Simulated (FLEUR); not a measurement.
## Does MnH2O2 carry moments in FLEUR?

Aim: find out whether MnH2O2 carries moments when they start parallel, and what they gain.

Program: FLEUR MaX-R8.1. Level of theory: PBE; all-electron FLAPW, Dirac cores, scalar-relativistic bands. Results are calculated unless marked as measured.

## Step 1: Starting point

It takes space group Cm (No. 8, monoclinic). The conventional cell has a = 5.741 Å, b = 3.317 Å, c = 4.626 Å, α = 90.00°, β = 90.11°, γ = 90.00°. Nearest to Mn lie 6 O at 2.19 to 2.20 Å. Nearest to H lie 1 O at 0.97 Å. H has 1 O at 0.97 Å nearest. Nearest to O lie 1 H at 0.97 Å and 3 Mn at 2.19 to 2.20 Å. Nearest to O lie 1 H at 0.97 Å and 3 Mn at 2.19 to 2.20 Å. Farther neighbours and most contacts between anions are not listed.

Structure file:

```cif
data_structure
_symmetry_space_group_name_H-M 'Cm'
_symmetry_Int_Tables_number 8
_cell_length_a 5.7411
_cell_length_b 3.3172
_cell_length_c 4.6265
_cell_angle_alpha 90.000
_cell_angle_beta 90.107
_cell_angle_gamma 90.000
_cell_volume 88.11
loop_
_atom_site_label
_atom_site_type_symbol
_atom_site_symmetry_multiplicity
_atom_site_Wyckoff_symbol
_atom_site_fract_x
_atom_site_fract_y
_atom_site_fract_z
_atom_site_occupancy
Mn1 Mn 2 a 0.91290 0.00000 0.02226 1
H1 H 2 a 0.57869 0.00000 0.46290 1
H2 H 2 a 0.24434 0.00000 0.58113 1
O1 O 2 a 0.57926 0.00000 0.25387 1
O2 O 2 a 0.24541 0.00000 0.79023 1
```

The cell comes from a database of computed structures and need not be the stable phase.

## Step 2: Start 1: ferro +

The parallel start comes first: it shows whether parallel moments hold.

inpgen writes inp.xml from crystal.txt; cutoffs, mixing, functional, smearing and local orbitals are then set in the file. The k list default-1 (kpts.xml, not shown) is a Γ-centred 8×8×8 mesh; where the ranks do not divide the number of points, some are split in two of half the weight.

inp.xml reads:

```
<?xml version="1.0" encoding="UTF-8" standalone="no"?>
<fleurInput fleurInputVersion="0.39">
   <comment>
      MnH2O2
   </comment>
   <calculationSetup>
      <cutoffs Kmax="4.4" Gmax="13.2" GmaxXC="13.2" numbands="0"/>
      <scfLoop itmax="90" minDistance="0.00002" maxIterBroyd="15" imix="Anderson" alpha="0.05" precondParam="0.0" spinf="2.0" sdNocoIR="T"/>
      <coreElectrons ctail="T" frcor="F" kcrel="0" coretail_lmax="0"/>
      <xcFunctional name="pbe" relativisticCorrections="F"/>
      <magnetism jspins="2"/>
      <soc l_soc="F" theta="0.0" phi="0.0" spav="F"/>
      <expertModes spex="0" secvar="F"/>
      <geometryOptimization l_f="F" forcealpha="1.0" forcemix="BFGS" epsdisp="0.00001" epsforce="0.00001"/>
      <ldaU l_linMix="F" mixParam="0.05" spinf="1.0"/>
   </calculationSetup>
   <cell>
      <bzIntegration valenceElectrons="29.0" mode="hist" fermiSmearingEnergy="0.00293995">
         <kPointListSelection listName="default-1"/>
         <xi:include xmlns:xi="http://www.w3.org/2001/XInclude" href="kpts.xml"> </xi:include>
      </bzIntegration>
      <xi:include xmlns:xi="http://www.w3.org/2001/XInclude" href="sym.xml"> </xi:include>
      <bulkLattice scale="1.0">
         <bravaisMatrix>
            <row-1>    5.4245655187275954    -3.1342744821666297     0.0000000000000000</row-1>
            <row-2>    5.4245655187275954     3.1342744821666297     0.0000000000000000</row-2>
            <row-3>   -0.0163793689926504     0.0000000000000000     8.7427956648816458</row-3>
         </bravaisMatrix>
      </bulkLattice>
   </cell>
   <atomSpecies>
      <species name="Manganese 4.501" element="Mn" atomicNumber="25">
         <mtSphere radius="2.8" gridPoints="925" logIncrement="0.013"/>
         <atomicCutoffs lmax="10" lnonsphr="8"/>
         <electronConfig flipSpins="F">
            <coreConfig>(1s1/2) (2s1/2) (2p1/2) (2p3/2)</coreConfig>
            <valenceConfig>(3s1/2) (3p1/2) (3p3/2) (4s1/2) (3d3/2) (3d5/2)</valenceConfig>
            <stateOccupation state="(3d3/2)" spinUp="1.7505" spinDown="0.2495"/>
            <stateOccupation state="(3d5/2)" spinUp="3.0" spinDown="0.0"/>
         </electronConfig>
         <energyParameters s="4" p="4" d="3" f="4"/>
         <lo type="SCLO" l="0" n="3" eDeriv="0"/>
         <lo type="SCLO" l="1" n="3" eDeriv="0"/>
      </species>
      <species name="Hydrogen (H)" element="H" atomicNumber="1">
         <mtSphere radius="0.77" gridPoints="255" logIncrement="0.031"/>
         <atomicCutoffs lmax="6" lnonsphr="4"/>
         <electronConfig flipSpins="F">
            <coreConfig></coreConfig>
            <valenceConfig>(1s1/2)</valenceConfig>
            <stateOccupation state="(1s1/2)" spinUp="0.500000" spinDown="0.500000"/>
         </electronConfig>
         <energyParameters s="1" p="2" d="3" f="4"/>
      </species>
      <species name="Oxygen (O)" element="O" atomicNumber="8">
         <mtSphere radius="1.01" gridPoints="335" logIncrement="0.03"/>
         <atomicCutoffs lmax="6" lnonsphr="4"/>
         <electronConfig flipSpins="F">
            <coreConfig>(1s1/2)</coreConfig>
            <valenceConfig>(2s1/2) (2p1/2) (2p3/2)</valenceConfig>
            <stateOccupation state="(2p1/2)" spinUp="0.666667" spinDown="0.666667"/>
            <stateOccupation state="(2p3/2)" spinUp="1.333333" spinDown="1.333333"/>
         </electronConfig>
         <energyParameters s="2" p="2" d="3" f="4"/>
      </species>
   </atomSpecies>
   <atomGroups>
      <atomGroup species="Manganese 4.501">
         <relPos label="                   1">-.0871021800 -.0871021800 .0222572600</relPos>
         <force calculate="T" relaxXYZ="TTT"/>
      </atomGroup>
      <atomGroup species="Hydrogen (H)">
         <relPos label="                   2">-.4213143300 -.4213143300 .4629003400</relPos>
         <force calculate="T" relaxXYZ="TTT"/>
      </atomGroup>
      <atomGroup species="Hydrogen (H)">
         <relPos label="                   3">.2443374900 .2443374900 -.4188674600</relPos>
         <force calculate="T" relaxXYZ="TTT"/>
      </atomGroup>
      <atomGroup species="Oxygen (O)">
         <relPos label="                   4">-.4207412700 -.4207412700 .2538718900</relPos>
         <force calculate="T" relaxXYZ="TTT"/>
      </atomGroup>
      <atomGroup species="Oxygen (O)">
         <relPos label="                   5">.2454061000 .2454061000 -.2097660300</relPos>
         <force calculate="T" relaxXYZ="TTT"/>
      </atomGroup>
   </atomGroups>
   <output dos="F" band="F" slice="F">
      <bandDOS minEnergy="-.5*Htr" maxEnergy="0.5*Htr" sigma="0.015" storeEVData="T"/>
      <plotting iplot="0" polar="F">
         <plot TwoD="T" vec1="  1.0  0.0  0.0" vec2="  0.0  1.0  0.0" vec3="  0.0  0.0  1.0" zero="  0.0  0.0  0.0" file="plot"/>
      </plotting>
      <moessbauerParams electricFieldGradient="F" isomerShift="F" coreHyperfine="F" valenceHyperfine="F"/>
   </output>
</fleurInput>
```

crystal.txt reads:

```
MnH2O2
&input film=F cartesian=F /
2.87055645160  -1.65858662870  0.00000000000
2.87055645160  1.65858662870  0.00000000000
-0.00866758880  0.00000000000  4.62648822550
1.8897261246
1.0 1.0 1.0

5
25 0.91289782000  0.91289782000  0.02225726000 : 4.501
1 0.57868567000  0.57868567000  0.46290034000
1 0.24433749000  0.24433749000  0.58113254000
8 0.57925873000  0.57925873000  0.25387189000
8 0.24540610000  0.24540610000  0.79023397000

&kpt div1=8 div2=8 div3=8 gamma=T /
```

On the command line:

```console
$ OMP_NUM_THREADS=1 inpgen -f crystal.txt > inpgen.log  # inp.xml is then edited as shown
$ OMP_NUM_THREADS=1 mpirun -n 4 fleur_MPI > fleur.log
```

Log:

```text
Welcome to FLEUR        (www.flapw.de)
      MaX-Release 8.1          (www.max-centre.eu)

 ========== k-point set info ==========
 Selected k-point list: default-1
 k-point list type: mesh
 0 x 0 x 0
 Number of k points: 152

 ------------Calculation Setup---------------------------
 Number of MPI-tasks      :            4
 Number of PE/node        :            4
 Number of OMP-threads    :            1
 k-points in parallel     :            4
 pe's per k-point         :            1
 No of k-point loops      :           38
 Eigenvalue solver        :       lapack
 Number of basis functions:          474
 Approximate size of matrices (H+S) per k-point:         0.007 GB
 --------------------------------------------------------
Nuclear radius smaller than smallest radial mesh point for atom type 2 -- skipping its core isomer shift
Nuclear radius smaller than smallest radial mesh point for atom type 3 -- skipping its core isomer shift
 Iteration:     1   Distance:      22.66534240 me/bohr^3
Nuclear radius smaller than smallest radial mesh point for atom type 2 -- skipping its core isomer shift
Nuclear radius smaller than smallest radial mesh point for atom type 3 -- skipping its core isomer shift
 Iteration:     2   Distance:      21.03861977 me/bohr^3
Nuclear radius smaller than smallest radial mesh point for atom type 2 -- skipping its core isomer shift
Nuclear radius smaller than smallest radial mesh point for atom type 3 -- skipping its core isomer shift
 Iteration:     3   Distance:      13.26354807 me/bohr^3
Nuclear radius smaller than smallest radial mesh point for atom type 2 -- skipping its core isomer shift
Nuclear radius smaller than smallest radial mesh point for atom type 3 -- skipping its core isomer shift
 Iteration:     4   Distance:       7.72559831 me/bohr^3
Nuclear radius smaller than smallest radial mesh point for atom type 2 -- skipping its core isomer shift
Nuclear radius smaller than smallest radial mesh point for atom type 3 -- skipping its core isomer shift
 Iteration:     5   Distance:       3.07430979 me/bohr^3
Nuclear radius smaller than smallest radial mesh point for atom type 2 -- skipping its core isomer shift
Nuclear radius smaller than smallest radial mesh point for atom type 3 -- skipping its core isomer shift
 Iteration:     6   Distance:       1.01901492 me/bohr^3
Nuclear radius smaller than smallest radial mesh point for atom type 2 -- skipping its core isomer shift
Nuclear radius smaller than smallest radial mesh point for atom type 3 -- skipping its core isomer shift
 Iteration:     7   Distance:       0.67280026 me/bohr^3
Nuclear radius smaller than smallest radial mesh point for atom type 2 -- skipping its core isomer shift
Nuclear radius smaller than smallest radial mesh point for atom type 3 -- skipping its core isomer shift
 Iteration:     8   Distance:       0.13109155 me/bohr^3
Nuclear radius smaller than smallest radial mesh point for atom type 2 -- skipping its core isomer shift
Nuclear radius smaller than smallest radial mesh point for atom type 3 -- skipping its core isomer shift
 Iteration:     9   Distance:       0.07024662 me/bohr^3
Nuclear radius smaller than smallest radial mesh point for atom type 2 -- skipping its core isomer shift
Nuclear radius smaller than smallest radial mesh point for atom type 3 -- skipping its core isomer shift
 Iteration:    10   Distance:       0.02824977 me/bohr^3
Nuclear radius smaller than smallest radial mesh point for atom type 2 -- skipping its core isomer shift
Nuclear radius smaller than smallest radial mesh point for atom type 3 -- skipping its core isomer shift
 Iteration:    11   Distance:       0.01290721 me/bohr^3
Nuclear radius smaller than smallest radial mesh point for atom type 2 -- skipping its core isomer shift
Nuclear radius smaller than smallest radial mesh point for atom type 3 -- skipping its core isomer shift
 Iteration:    12   Distance:       0.00545392 me/bohr^3
Nuclear radius smaller than smallest radial mesh point for atom type 2 -- skipping its core isomer shift
Nuclear radius smaller than smallest radial mesh point for atom type 3 -- skipping its core isomer shift
 Iteration:    13   Distance:       0.00409077 me/bohr^3
Nuclear radius smaller than smallest radial mesh point for atom type 2 -- skipping its core isomer shift
Nuclear radius smaller than smallest radial mesh point for atom type 3 -- skipping its core isomer shift
 Iteration:    14   Distance:       0.00282518 me/bohr^3
Nuclear radius smaller than smallest radial mesh point for atom type 2 -- skipping its core isomer shift
Nuclear radius smaller than smallest radial mesh point for atom type 3 -- skipping its core isomer shift
 Iteration:    15   Distance:       0.00078487 me/bohr^3
Nuclear radius smaller than smallest radial mesh point for atom type 2 -- skipping its core isomer shift
Nuclear radius smaller than smallest radial mesh point for atom type 3 -- skipping its core isomer shift
 Iteration:    16   Distance:       0.00070296 me/bohr^3
Nuclear radius smaller than smallest radial mesh point for atom type 2 -- skipping its core isomer shift
Nuclear radius smaller than smallest radial mesh point for atom type 3 -- skipping its core isomer shift
 Iteration:    17   Distance:       0.00043233 me/bohr^3
Nuclear radius smaller than smallest radial mesh point for atom type 2 -- skipping its core isomer shift
Nuclear radius smaller than smallest radial mesh point for atom type 3 -- skipping its core isomer shift
 Iteration:    18   Distance:       0.00013538 me/bohr^3
Nuclear radius smaller than smallest radial mesh point for atom type 2 -- skipping its core isomer shift
Nuclear radius smaller than smallest radial mesh point for atom type 3 -- skipping its core isomer shift
 Iteration:    19   Distance:       0.00004966 me/bohr^3
Nuclear radius smaller than smallest radial mesh point for atom type 2 -- skipping its core isomer shift
Nuclear radius smaller than smallest radial mesh point for atom type 3 -- skipping its core isomer shift
 Iteration:    20   Distance:       0.00002345 me/bohr^3
Nuclear radius smaller than smallest radial mesh point for atom type 2 -- skipping its core isomer shift
Nuclear radius smaller than smallest radial mesh point for atom type 3 -- skipping its core isomer shift
 Iteration:    21   Distance:       0.00001493 me/bohr^3

 ********************************************************************
 Run finished successfully
 Stop message:
   all done
 ********************************************************************

--- out.xml (last complete iteration) ---
<iteration numberForCurrentRun="   21" overallNumber="   21">
         [... left out ...]
         <bandgap value="0.3352560494" units="eV"/>
         <sumValenceSingleParticleEnergies value="26.3748543054" units="Htr"/>
         <FermiEnergy value="1.6902354943" units="Htr"/>
         <valenceDensity>
            <mtCharges spin="1">
               <mtCharge atomType="1" total="9.6783234" s="1.2176306" p="3.3038954" d="5.0055784" f="0.0918946"/>
               <mtCharge atomType="2" total="0.1660964" s="0.1513147" p="0.0126174" d="0.0018666" f="0.0002657"/>
               <mtCharge atomType="3" total="0.1659695" s="0.1512146" p="0.0125949" d="0.0018628" f="0.0002653"/>
               <mtCharge atomType="4" total="1.3795966" s="0.4410749" p="0.9370449" d="0.0012893" f="0.0001652"/>
               <mtCharge atomType="5" total="1.3795134" s="0.4411061" p="0.9369338" d="0.0012863" f="0.0001650"/>
            </mtCharges>
            <mtCharges spin="2">
               <mtCharge atomType="1" total="5.0143283" s="1.1780621" p="3.2701319" d="0.4201714" f="0.0892116"/>
               <mtCharge atomType="2" total="0.1620376" s="0.1478109" p="0.0121413" d="0.0018017" f="0.0002538"/>
               <mtCharge atomType="3" total="0.1619587" s="0.1477588" p="0.0121186" d="0.0017980" f="0.0002534"/>
               <mtCharge atomType="4" total="1.3207116" s="0.4282403" p="0.8914146" d="0.0008942" f="0.0001424"/>
               <mtCharge atomType="5" total="1.3204203" s="0.4282500" p="0.8911147" d="0.0008932" f="0.0001423"/>
            </mtCharges>
            <spinDependentCharge spin="1" total="17.0000000" interstitial="4.2305008" mtSpheres="12.7694992"/>
            <spinDependentCharge spin="2" total="12.0000000" interstitial="4.0205435" mtSpheres="7.9794565"/>
            <totalCharge value="29.0000000000"/>
         </valenceDensity>
         [... left out ...]
         <allElectronCharges>
            <spinDependentCharge spin="1" total="24.0000000" interstitial="4.2306305" mtSpheres="19.7693695"/>
            <spinDependentCharge spin="2" total="19.0000000" interstitial="4.0206730" mtSpheres="14.9793270"/>
            <totalCharge value="42.9999999977"/>
         </allElectronCharges>
         <magneticMomentsInMTSpheres units="muBohr">
            <globalMagMoment atomType="1" vec="0.00000   0.00000   4.66400"/>
            <localMagMoment atomType="1" vec="0.00000   0.00000   4.66400"/>
            <globalMagMoment atomType="2" vec="0.00000   0.00000   0.00406"/>
            <localMagMoment atomType="2" vec="0.00000   0.00000   0.00406"/>
            <globalMagMoment atomType="3" vec="0.00000   0.00000   0.00401"/>
            <localMagMoment atomType="3" vec="0.00000   0.00000   0.00401"/>
            <globalMagMoment atomType="4" vec="0.00000   0.00000   0.05888"/>
            <localMagMoment atomType="4" vec="0.00000   0.00000   0.05888"/>
            <globalMagMoment atomType="5" vec="0.00000   0.00000   0.05909"/>
            <localMagMoment atomType="5" vec="0.00000   0.00000   0.05909"/>
         </magneticMomentsInMTSpheres>
         <moessbauerParams unitsHFF="kG" unitsIS="e/bohr^3" unitsEFG="Htr/bohr^2">
         </moessbauerParams>
         <totalEnergy value="    -1310.0605154914" units="Htr">
            <sumOfEigenvalues value="     -688.6759267656">
               <coreElectrons value="-715.0507810710"/>
               <valenceElectrons value="26.3748543054"/>
            </sumOfEigenvalues>
            <densityCoulombPotentialIntegral value="-1921.1685355497"/>
            <densityEffectivePotentialIntegral value="-2011.9735095078"/>
            <chargeDenXCDenIntegral value="-70.1368225092"/>
            <FockExchangeEnergyValence value="0.0000000000"/>
            <FockExchangeEnergyCore value="0.0000000000"/>
            <atomTypeDependentContributions atomType="1">
               <electronNucleiInteractionDifferentMTs value="1385.0198822870"/>
               <MadelungTerm value="-22.6910385035"/>
            </atomTypeDependentContributions>
            <atomTypeDependentContributions atomType="2">
               <electronNucleiInteractionDifferentMTs value="0.3533468810"/>
               <MadelungTerm value="-1.0452029817"/>
            </atomTypeDependentContributions>
            <atomTypeDependentContributions atomType="3">
               <electronNucleiInteractionDifferentMTs value="0.3531347557"/>
               <MadelungTerm value="-1.0454582868"/>
            </atomTypeDependentContributions>
            <atomTypeDependentContributions atomType="4">
               <electronNucleiInteractionDifferentMTs value="79.6967509596"/>
               <MadelungTerm value="-16.3678128044"/>
            </atomTypeDependentContributions>
            <atomTypeDependentContributions atomType="5">
               <electronNucleiInteractionDifferentMTs value="79.6944575024"/>
               <MadelungTerm value="-16.3699229875"/>
            </atomTypeDependentContributions>
            <tkbTimesEntropy value="0.0000302902"/>
            <freeEnergy value="-1310.0605457815"/>
            <extrapolationTo0K value="-1310.0605306365"/>
         </totalEnergy>
         <densityConvergence units="me/bohr^3">
            <chargeDensity spin="1" distance="0.0000115767"/>
            <chargeDensity spin="2" distance="0.0000077766"/>
            <overallChargeDensity distance="0.0000149322"/>
            <spinDensity distance="0.0000128849"/>
         </densityConvergence>
      </iteration>
```

It took 3.7 min on 4 MPI ranks of Arm Neoverse V2, shared host; peak memory 0.6 GiB.

Spin moment in the muffin-tin sphere by atom:

```
atom  spin moment in the muffin-tin sphere (μB)
 Mn1                                       4.66
  H2                                       0.00
  H3                                       0.00
  O4                                       0.06
  O5                                       0.06
```

Numbers from this step:

| Item | Value |
| --- | --- |
| free energy | -35648.5635 eV |
| program's band gap on this mesh (in a metal only a level spacing) | 0.3353 eV |
| magnetization | 5 μB |
| final state | ferromagnetic |

After 21 cycles the largest moment stands at 4.66 μB.

(Continued in part 2 of 2.)

[Logs and program files are shortened in this print: banners, set-up blocks, solver, clock and traceback lines can be left out without a mark of their own.]

[Logs are printed without paths, hosts, clocks, repeated set-up lines and the standing remarks that a program may print on its own settings, such as how far it seeks lower states.]

[Hosts, paths, dates, database ids (printed as entryN), source tags and the programs' standing remarks are cut or masked in the printed files.]

[Where a cell is said to come from a database of computed structures, the database is the Materials Project.]
